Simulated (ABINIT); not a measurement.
TiO2 (Pnma), treated twice.

Symmetry: Pnma, No. 62, orthorhombic system. The conventional cell has a = 5.987 Å, b = 3.773 Å, c = 9.073 Å, α = 90.00°, β = 90.00°, γ = 90.00°. Nearest to Ti lie 5 O at 1.79 to 2.00 Å. Nearest to O lie 3 Ti at 1.96 to 2.00 Å. Nearest to O lie 2 Ti at 1.79 to 1.85 Å. Farther neighbours and most contacts between anions are not listed.

```xyz
12
Lattice="5.9868 0.0000 0.0000 0.0000 3.7730 0.0000 0.0000 0.0000 9.0732" Properties=species:S:1:pos:R:3 pbc="T T T"
Ti    2.9208    0.9432    7.8405
Ti    3.0660    2.8297    1.2326
Ti    5.9142    0.9432    5.7692
Ti    0.0726    2.8297    3.3040
O     2.7678    2.8297    8.3320
O     4.4069    0.9432    6.8460
O     1.5799    2.8297    2.2272
O     3.2190    0.9432    0.7411
O     5.7612    2.8297    5.2777
O     1.4135    0.9432    6.7637
O     4.5733    2.8297    2.3094
O     0.2256    0.9432    3.7955
```

The cell and positions are those that the Materials Project relaxed with its own functionals (PBE, PBE+U or r2SCAN), kept fixed. This is not the form that TiO2 usually takes at ambient conditions.

The first (ABINIT, G0W0 on LDA, norm-conserving files, 2×4×1 mesh, 94 bands, screening to 37.6 eV, Godby-Needs plasmon pole) moved the gap on the mesh from 2.92 eV to 5.63 eV.

Q: What gap does the second give (ABINIT, G0W0 on LDA, norm-conserving files, 2×4×1 mesh, 159 bands, screening to 67.5 eV, Godby-Needs plasmon pole)?

5.12 eV, that is −0.51 eV from the first. More bands and a higher cutoff deepen the correlation part, unequally for the two edges.

The 2×4×1 mesh is coarse for this cell, which bears on the long-range parts of exchange and screening.

Wall times in the study that this comes from, which may hold more runs than are used here (ABINIT, LDA, TiO2, 12 atoms, cutoff 38 Ha), on shared hosts:

| run | k-mesh | bands | screening cutoff | frequencies | hardware | wall time |
| --- | --- | --- | --- | --- | --- | --- |
| SCF | 4×4×2 | – | – | – | 8 MPI ranks of Arm Neoverse V2 | 3.1 min |
| states at fixed density | 2×4×1 | 458 | – | – | 6 MPI ranks of Arm Neoverse V2 | 7.1 min |
| screening | 2×4×1 | 94 | 1.4 Ha | plasmon pole | 8 MPI ranks of Arm Neoverse V2 | 42 s |
| G0W0 self-energy | 2×4×1 | 94 | 1.4 Ha | plasmon pole | 8 MPI ranks of Arm Neoverse V2 | 8.1 s |
| screening | 2×4×1 | 159 | 2.5 Ha | plasmon pole | 8 MPI ranks of Arm Neoverse V2 | 2 min |
| G0W0 self-energy | 2×4×1 | 159 | 2.5 Ha | plasmon pole | 8 MPI ranks of Arm Neoverse V2 | 19 s |

Each time is that of one step. Some steps read the files of earlier runs, which need not all be listed here.

[Paths, hosts, dates, memory and timing lines, banners, echoed tables and standing remarks are left out of the program output.]

[Logs are printed without paths, hosts, clocks, repeated set-up lines and the standing remarks that a program may print on its own settings, such as how far it seeks lower states.]

[Runs of the session that timed out or met a known fault of the program may be left out.]

[Hosts, paths, dates, database ids (printed as entryN), source tags and the programs' standing remarks are cut or masked in the printed files.]

[G0W0 gaps are taken among the corrected bands and points alone; a level outside them can change the order at an edge.]

[Where the unnamed code stands beside ABINIT at settings called matched, ABINIT's density can come from a denser mesh and the files from another edition; pairs whose starting gaps differed by over 0.03 eV were left out, so agreement reads better than it is.]
